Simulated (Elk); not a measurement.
## Optical spectrum of CuI (Marshite), level by level

How far do the settings move the optical read-outs of CuI (Marshite)? The cell comes from an older database entry, whose edges can differ from later determinations, mostly by under a per cent.

Calculated with Elk 11.2.3 (patched build); DFT, LDA, all-electron APW+lo, Dirac cores, scalar-relativistic bands, independent-particle optical response without local fields.

The database entry behind the starting cell differs from later determinations by our own check (about 0.15 % long (mineral sample)), so it need not match the best structure at ambient conditions.

### 1. Set-up

The structure is cubic, space group F-43m (No. 216). The conventional cell has a = 6.063 Å, b = 6.063 Å, c = 6.063 Å, α = 90.00°, β = 90.00°, γ = 90.00°. Nearest to I lie 4 Cu at 2.63 Å. Nearest to Cu lie 4 I at 2.63 Å. Farther neighbours and most contacts between anions are not listed.

### 2. Ground state

First the ground state: is it a metal or has it a gap?

This step: DFT, LDA, all-electron APW+lo, Dirac cores, scalar-relativistic bands, ground state (Elk 11.2.3 (patched build)).

Contents of elk.in:

```
tasks
  0
  120

xctype
  3

nempty
  12

lorbcnd
  .true.

rgkmax
  7.0

swidth
  0.0018375

maxscl
  100

epsengy
  1e-05

sppath
  './'

avec
  0.000000000000 5.728704746803 5.728704746803
  5.728704746803 0.000000000000 5.728704746803
  5.728704746803 5.728704746803 0.000000000000

atoms
  2
  'I.in'
  1
  0.000000000000 0.000000000000 0.000000000000   0.000 0.000 0.000
  'Cu.in'
  1
  0.750000000000 0.750000000000 0.750000000000   0.000 0.000 0.000

ngridk
  9 9 9
```

On the command line:

```sh
$ OMP_NUM_THREADS=4 elk
```

Numbers of over 12 decimals in the logs are rounded to 6 here.

Output:

```text
┌─────────────────────────┐
│ Elk code version 11.2.3 │
└─────────────────────────┘

All units are atomic (Hartree, Bohr, etc.)

┌─────────────────────────────────────────────────┐
│ Ground-state run starting from atomic densities │
└─────────────────────────────────────────────────┘

Lattice vectors :
   0.000000000       5.728704747       5.728704747
   5.728704747       0.000000000       5.728704747
   5.728704747       5.728704747       0.000000000

Reciprocal lattice vectors :
 -0.5483949326      0.5483949326      0.5483949326
[...]
species : 1 (I)
   atom 1                    :    50.83260597     (  0.2621451531E-03)
  species : 2 (Cu)
   atom 1                    :    28.07159383     (  0.2128284425E-03)
 total in muffin-tins        :    78.90419980
 total calculated charge     :    81.99933033
 total charge                :    82.00000000
 error                       :   0.6696749605E-03

┌──────────────────────────────┐
│ Self-consistent loop stopped │
└──────────────────────────────┘

Warning : core states of species 1 leak from the muffin-tin :   0.2621451531E-03

Warning : core states of species 2 leak from the muffin-tin :   0.2128284425E-03

Wrote STATE.OUT
[key lines of the parts left out:]
total energy                :     -8765.7696895697
```

It took 12 s on 4 threads of Arm Neoverse V1, shared host; peak memory 0.08 GiB.

Read-outs, printed or worked out from the files:

| Item | Value |
| --- | --- |
| total energy | -8766 Ha |
| Fermi energy | 4.134 eV |
| DOS at the Fermi level | 2.66e-5 states/eV/cell |
| gap on the k-mesh | 0.9298 eV |
| direct gap on the mesh | 0.9298 eV |

There is a gap, 0.93 eV on this mesh (points off the mesh can give less), so no carriers' term is needed.

### 3. Independent particles

With the density converged, the vertical transitions are summed over the zone.

This step: DFT, LDA, all-electron APW+lo, Dirac cores, scalar-relativistic bands, independent-particle optical response without local fields (Elk 11.2.3 (patched build)).

elk.in: that of step 2 with these lines changed.

```diff
@@ -1,4 +1,6 @@
 tasks
-  0
-  120
+  121
+
+optcomp
+  1 1
 
@@ -17,9 +19,7 @@
 swidth
-  0.0018375
+  0.0055124
 
-maxscl
-  100
-
-epsengy
-  1e-05
+wplot
+  400 100 0
+  0.0 0.58799
```

On the command line:

```sh
$ OMP_NUM_THREADS=4 elk
```

Output:

```text
┌─────────────────────────────────┐
│ Elk code version 11.2.3 started │
└─────────────────────────────────┘

┌────────────────────┐
│ Current task : 121 │
└────────────────────┘
Info(checkmt): changed muffin-tin radius of species 1 (I) from   2.6000 to   2.5538
Info(checkmt): changed muffin-tin radius of species 2 (Cu) from   2.4000 to   2.3574

Info(dielectric):
 dielectric tensor written to EPSILON_ij.OUT
 optical conductivity written to SIGMA_ij.OUT
 for components
  i = 1, j = 1

┌──────────────────┐
│ Elk code stopped │
└──────────────────┘
```

The job ended after 1.3 s (4 threads; peak memory 0.04 GiB).

Read-outs, printed or worked out from the files:

- electronic dielectric constant ε∞, mean over x, y and z (by symmetry where fewer were run): 7.356

The Im ε, E ∥ x has structure finer than the step of the table below, so its rows give means over 0.5 eV, whole bins alone (the curve runs from 0 to 16.0 eV). Peaks (eV: height): 3.32: 4.68, 4.16: 8.64, 4.64: 7.62, 6.20: 9.85, 6.80: 9.77, 8.60: 4.32.

Sum at mesh points, not converged in k; values under the direct gap are tails of Lorentzian lines. Im ε, E ∥ x against photon energy; means over each step:

```
photon energy (eV)  Im ε, E ∥ x
               0.5        0.236
               1.0        0.948
               1.5         1.34
               2.0         1.57
               2.5         2.87
               3.0         3.80
               3.5         3.82
               4.0         5.97
               4.5         7.10
               5.0         5.34
               5.5         6.31
               6.0         8.61
               6.5         8.65
               7.0         8.52
               7.5         5.33
               8.0         3.26
               8.5         3.94
               9.0         3.70
               9.5         3.46
              10.0         2.18
              10.5         1.59
              11.0         1.41
              11.5         1.13
              12.0         1.17
              12.5         1.17
              13.0        0.934
              13.5        0.816
              14.0        0.907
              14.5        0.889
              15.0        0.728
              15.5        0.686
```

### 4. RPA with local fields

The induced potential is part of this response.

This step: DFT, LDA, all-electron APW+lo, Dirac cores, scalar-relativistic bands, RPA, optical limit (Elk 11.2.3 (patched build)).

elk.in: that of step 3 with these lines changed.

```diff
@@ -1,3 +1,9 @@
 tasks
-  121
+  320
+
+fxctype
+  1
+
+gmaxrf
+  2.0
```

On the command line:

```sh
$ OMP_NUM_THREADS=4 elk
```

Output:

```text
┌─────────────────────────────────┐
│ Elk code version 11.2.3 started │
└─────────────────────────────────┘

┌────────────────────┐
│ Current task : 320 │
└────────────────────┘
Info(checkmt): changed muffin-tin radius of species 1 (I) from   2.6000 to   2.5538
Info(checkmt): changed muffin-tin radius of species 2 (Cu) from   2.4000 to   2.3574

Info(tddftlr):
 Dielectric tensor written to EPSILON_TDDFT_ij.OUT
 Inverse written to EPSINV_TDDFT_ij.OUT
 Macroscopic part written to EPSM_TDDFT_ij.OUT
 for components
  i = 1, j = 1

 Faraday angle parameters Δδ and Δβ written to FARADAY.OUT
 MOKE Kerr angle written to KERR_TDDFT.OUT
 Magnetic linear dichroism (MLD) spectrum written to MLD.OUT

 Note that the q-vector is zero and therefore the head of the
 tensor is a 3 × 3 matrix and the wings are 3 × ngrf matrices

┌──────────────────┐
│ Elk code stopped │
└──────────────────┘
```

Elapsed: 4.3 min, on 4 threads; peak memory 0.13 GiB; 16 min of CPU time.

This step gave:

```
electronic dielectric constant ε∞, mean over x, y and z (by symmetry where fewer were run) : 6.708
```

The runs together. The Im ε by photon energy; read off at these points:

```
photon energy (eV)  base run  RPA with local fields
              0.00         0                      -
              0.50     0.190                  0.190
              1.00      1.20                   1.23
              1.50      1.21                   1.22
              2.00      1.32                   1.32
              2.50      2.62                   2.60
              3.00      3.85                   3.85
              3.32      4.68                   4.66
              3.50      3.69                   3.77
              4.00      5.88                   5.27
              4.16      8.64                   7.85
              4.20      8.59                   7.85
              4.50      6.86                   5.87
              4.64      7.62                   6.52
              5.00      4.94                   4.09
              5.50      6.04                   4.18
              6.00      8.03                   5.49
              6.20      9.85                   6.94
              6.50      7.94                   5.88
              6.80      9.77                   7.30
              7.00      7.71                   6.58
              7.32      7.59                   7.64
              7.50      4.81                   5.38
              8.00      3.18                   2.77
              8.50      4.04                   2.75
              9.00      3.66                   2.82
              9.50      3.59                   3.29
             10.00      2.19                   2.49
             10.50      1.59                   1.69
             11.00      1.41                   1.57
             11.50      1.11                   1.13
             12.00      1.20                   1.11
             12.50      1.22                   1.19
             13.00     0.920                  0.998
             13.50     0.787                  0.767
             14.00     0.935                  0.829
             14.50     0.863                  0.828
             15.00     0.724                  0.676
             15.50     0.688                  0.697
```

ε∞ goes from 7.36 to 6.71, at 20 times the base run's time with the bands' step included (this step alone took 4.3 min, against 1.3 s).

### 5. Bootstrap kernel

A long-range kernel whose strength is iterated with ε.

This step: DFT, LDA, all-electron APW+lo, Dirac cores, scalar-relativistic bands, linear-response TDDFT with the bootstrap kernel, optical limit (Elk 11.2.3 (patched build)).

elk.in: that of step 4 with these lines changed.

```diff
@@ -4,3 +4,3 @@
 fxctype
-  1
+  210
```

On the command line:

```sh
$ OMP_NUM_THREADS=4 elk
```

Output:

```text
┌─────────────────────────────────┐
│ Elk code version 11.2.3 started │
└─────────────────────────────────┘

┌────────────────────┐
│ Current task : 320 │
└────────────────────┘
Info(checkmt): changed muffin-tin radius of species 1 (I) from   2.6000 to   2.5538
Info(checkmt): changed muffin-tin radius of species 2 (Cu) from   2.4000 to   2.3574
Info(tddftlr): done 10 bootstrap iterations
 head of matrix v⁻¹⸍² f_xc v⁻¹⸍² :   0.1197774546
  multiplied by -4π gives α :   -1.505167886

Info(tddftlr):
 Dielectric tensor written to EPSILON_TDDFT_ij.OUT
 Inverse written to EPSINV_TDDFT_ij.OUT
 Macroscopic part written to EPSM_TDDFT_ij.OUT
 for components
  i = 1, j = 1

 Faraday angle parameters Δδ and Δβ written to FARADAY.OUT
 MOKE Kerr angle written to KERR_TDDFT.OUT
 Magnetic linear dichroism (MLD) spectrum written to MLD.OUT

 Note that the q-vector is zero and therefore the head of the
 tensor is a 3 × 3 matrix and the wings are 3 × ngrf matrices

┌──────────────────┐
│ Elk code stopped │
└──────────────────┘
```

The job ended after 4.5 min (4 threads; peak memory 0.13 GiB; 17 min of CPU time).

Numbers from this step:

```
electronic dielectric constant ε∞, mean over x, y and z (by symmetry where fewer were run) : 7.417
```

The Im ε has structure finer than the step of the table below, so its rows give means over 0.5 eV, whole bins alone (the curve runs from 0.0400 to 16.0 eV). Peaks (eV: height): RPA with local fields 1.68: 2.28, 3.36: 4.69, 4.20: 7.85, 4.68: 6.57, 6.24: 6.99, 6.88: 7.56, 7.32: 7.64; bootstrap kernel 1.64: 2.92, 3.32: 5.65, 4.16: 9.28, 6.20: 7.51, 6.84: 7.53.

The runs together. Table of Im ε by photon energy; means over each step:

```
photon energy (eV)  RPA with local fields  bootstrap kernel
               0.5                  0.237             0.306
               1.0                  0.962              1.23
               1.5                   1.35              1.75
               2.0                   1.57              2.03
               2.5                   2.85              3.69
               3.0                   3.77              4.71
               3.5                   3.83              4.55
               4.0                   5.43              6.72
               4.5                   6.22              6.74
               5.0                   4.41              4.57
               5.5                   4.35              4.89
               6.0                   5.92              6.54
               6.5                   6.37              6.62
               7.0                   6.99              6.81
               7.5                   5.56              4.87
               8.0                   2.83              2.59
               8.5                   2.81              2.70
               9.0                   2.89              2.78
               9.5                   3.23              3.09
              10.0                   2.56              2.36
              10.5                   1.77              1.65
              11.0                   1.58              1.48
              11.5                   1.16              1.10
              12.0                   1.14              1.10
              12.5                   1.18              1.14
              13.0                   1.01             0.965
              13.5                  0.809             0.783
              14.0                  0.824             0.806
              14.5                  0.852             0.831
              15.0                  0.686             0.670
              15.5                  0.663             0.649
```

Against “RPA with local fields”: ε∞ goes from 6.71 to 7.42, at about the same cost with the bands' step included (this step alone took 4.5 min, against 4.3 min).

### 6. Ground state with PBE

The potential changes, so the ground state is converged anew from the last density.

This step: DFT, PBE, all-electron APW+lo, Dirac cores, scalar-relativistic bands, ground state (Elk 11.2.3 (patched build)).

elk.in: that of step 5 with these lines changed.

```diff
@@ -1,15 +1,7 @@
 tasks
-  320
-
-fxctype
-  210
-
-gmaxrf
-  2.0
-
-optcomp
-  1 1
+  1
+  120
 
 xctype
-  3
+  20
 
@@ -25,7 +17,9 @@
 swidth
-  0.0055124
+  0.0018375
 
-wplot
-  400 100 0
-  0.0 0.58799
+maxscl
+  100
+
+epsengy
+  1e-05
```

On the command line:

```sh
$ OMP_NUM_THREADS=4 elk
```

Output:

```text
 :     -10650.956014985
 xc potential                :     -321.68290616745
 exchange                    :     -244.94506181538
 correlation                 :     -4.254174
 electron entropic           :    -0.26115389467598E-07
 total energy                :     -8771.8199321044

Density of states at Fermi energy :   0.7083796874E-03
 (states/Hartree/unit cell)

Estimated indirect band gap :   0.3424245375E-01
 from k-point 1 to k-point 1
Estimated direct band gap   :   0.3424245375E-01
 at k-point 1

Charges :
[...]
species : 1 (I)
   atom 1                    :    50.83839798     (  0.2629877372E-03)
  species : 2 (Cu)
   atom 1                    :    28.06036802     (  0.2061699139E-03)
 total in muffin-tins        :    78.89876601
 total calculated charge     :    81.99935659
 total charge                :    82.00000000
 error                       :   0.6434141917E-03

┌──────────────────────────────┐
│ Self-consistent loop stopped │
└──────────────────────────────┘

Warning : core states of species 1 leak from the muffin-tin :   0.2629877372E-03

Warning : core states of species 2 leak from the muffin-tin :   0.2061699139E-03

Wrote STATE.OUT
[key lines of the parts left out:]
total energy                :     -8774.0955003684
```

Elapsed: 19 s, on 4 threads; peak memory 0.1 GiB.

Numbers from this step:

- total energy: -8774 Ha
- Fermi energy: 4.588 eV
- DOS at the Fermi level: 5.06e-6 states/eV/cell
- gap on the k-mesh: 1.096 eV
- direct gap on the mesh: 1.096 eV

With PBE the gap on the mesh is 1.10 eV, against 0.93 eV in the first ground state.

### 7. Functional PBE

Another local or semilocal functional on the same cell shows how much of the result is the choice of functional.

This step: DFT, PBE, all-electron APW+lo, Dirac cores, scalar-relativistic bands, independent-particle optical response without local fields (Elk 11.2.3 (patched build)).

elk.in: that of step 6 with these lines changed.

```diff
@@ -1,4 +1,6 @@
 tasks
-  1
-  120
+  121
+
+optcomp
+  1 1
 
@@ -17,9 +19,7 @@
 swidth
-  0.0018375
+  0.0055124
 
-maxscl
-  100
-
-epsengy
-  1e-05
+wplot
+  400 100 0
+  0.0 0.58799
```

On the command line:

```sh
$ OMP_NUM_THREADS=4 elk
```

Output:

```text
┌─────────────────────────────────┐
│ Elk code version 11.2.3 started │
└─────────────────────────────────┘

Info(readinput): the functional depends on the density's gradient
 muffin-tin radial points multiplied by    2.00000
 (not where nrmtscf is given)

┌────────────────────┐
│ Current task : 121 │
└────────────────────┘
Info(checkmt): changed muffin-tin radius of species 1 (I) from   2.6000 to   2.5538
Info(checkmt): changed muffin-tin radius of species 2 (Cu) from   2.4000 to   2.3574

Info(dielectric):
 dielectric tensor written to EPSILON_ij.OUT
 optical conductivity written to SIGMA_ij.OUT
 for components
  i = 1, j = 1

┌──────────────────┐
│ Elk code stopped │
└──────────────────┘
```

The job ended after 1.4 s (4 threads; peak memory 0.04 GiB; 6 s of CPU time).

This step gave:

| Property | Result |
| --- | --- |
| electronic dielectric constant ε∞, mean over x, y and z (by symmetry where fewer were run) | 6.879 |

The Im ε has structure finer than the step of the table below, so its rows give means over 0.5 eV, whole bins alone (the curve runs from 0 to 16.0 eV). Peaks (eV: height): base run 3.32: 4.68, 4.16: 8.64, 4.64: 7.62, 6.20: 9.85, 6.80: 9.77, 8.60: 4.32; functional PBE 3.40: 4.44, 4.20: 8.12, 4.68: 7.54, 6.28: 9.10, 6.92: 9.53, 8.68: 4.52.

The runs together. Table of Im ε by photon energy; means over each step:

```
photon energy (eV)  base run  functional PBE
               0.5     0.236           0.108
               1.0     0.948           0.647
               1.5      1.34           0.851
               2.0      1.57            1.45
               2.5      2.87            2.44
               3.0      3.80            3.49
               3.5      3.82            3.77
               4.0      5.97            5.28
               4.5      7.10            6.96
               5.0      5.34            5.31
               5.5      6.31            5.91
               6.0      8.61            8.03
               6.5      8.65            8.44
               7.0      8.52            8.58
               7.5      5.33            6.14
               8.0      3.26            3.28
               8.5      3.94            3.90
               9.0      3.70            3.92
               9.5      3.46            3.59
              10.0      2.18            2.37
              10.5      1.59            1.62
              11.0      1.41            1.44
              11.5      1.13            1.20
              12.0      1.17            1.19
              12.5      1.17            1.21
              13.0     0.934            1.03
              13.5     0.816           0.829
              14.0     0.907           0.912
              14.5     0.889           0.898
              15.0     0.728           0.772
              15.5     0.686           0.670
```

ε∞ goes from 7.36 to 6.88, at 1.5 times the base run's time with the bands' step included (this step alone took 1.4 s, against 1.3 s).

### 8. Ground state with TB-mBJ

This step: DFT, mBJ, all-electron APW+lo, Dirac cores, scalar-relativistic bands, ground state (Elk 11.2.3 (patched build)).

elk.in: that of step 7 with these lines changed.

```diff
@@ -1,9 +1,10 @@
 tasks
-  121
-
-optcomp
-  1 1
+  1
+  120
 
 xctype
-  20
+  100 208 12
+
+metagga
+  .true.
 
@@ -19,7 +20,9 @@
 swidth
-  0.0055124
+  0.0018375
 
-wplot
-  400 100 0
-  0.0 0.58799
+maxscl
+  100
+
+epsengy
+  1e-05
```

On the command line:

```sh
$ OMP_NUM_THREADS=4 elk
```

Output:

```text
relation                 :      0.000000
 electron entropic           :    -0.50277991026001E-08
 total energy                :     -8521.3742620488

Density of states at Fermi energy :   0.1169493476E-03
 (states/Hartree/unit cell)

Estimated indirect band gap :   0.4089911391E-01
 from k-point 1 to k-point 1
Estimated direct band gap   :   0.4089911391E-01
 at k-point 1

Charges :
 core                        :    48.00000000
 valence                     :    34.00000000
 interstitial                :    3.098392094
[...]
species : 2 (Cu)
   atom 1                    :    27.99415785     (  0.1793256679E-03)
 total in muffin-tins        :    79.01812785
 total calculated charge     :    81.99946936
 total charge                :    82.00000000
 error                       :   0.5306421813E-03

Tran-Blaha '09 constant c :    1.264551824

┌──────────────────────────────┐
│ Self-consistent loop stopped │
└──────────────────────────────┘

Warning : core states of species 1 leak from the muffin-tin :   0.2549334044E-03

Warning : core states of species 2 leak from the muffin-tin :   0.1793256679E-03

Wrote STATE.OUT
[key lines of the parts left out:]
total energy                :     -8524.3431837288
```

Wall time 1.8 min (4 threads); peak memory 0.21 GiB; 6.1 min of CPU time.

This step gave:

| Item | Value |
| --- | --- |
| Fermi energy | 5.870 eV |
| DOS at the Fermi level | 2.01e-9 states/eV/cell |
| gap on the k-mesh | 2.322 eV |
| direct gap on the mesh | 2.322 eV |

With TB-mBJ the gap on the mesh is 2.32 eV, against 0.93 eV in the first ground state.

(Part 1 of 3 ends here.)

[Machine, clock and banner lines and Python warnings are left out of the logs.]

[Logs are printed without paths, hosts, clocks, repeated set-up lines and the standing remarks that a program may print on its own settings, such as how far it seeks lower states.]

[Hosts, paths, dates, database ids (printed as entryN), source tags and the programs' standing remarks are cut or masked in the printed files.]
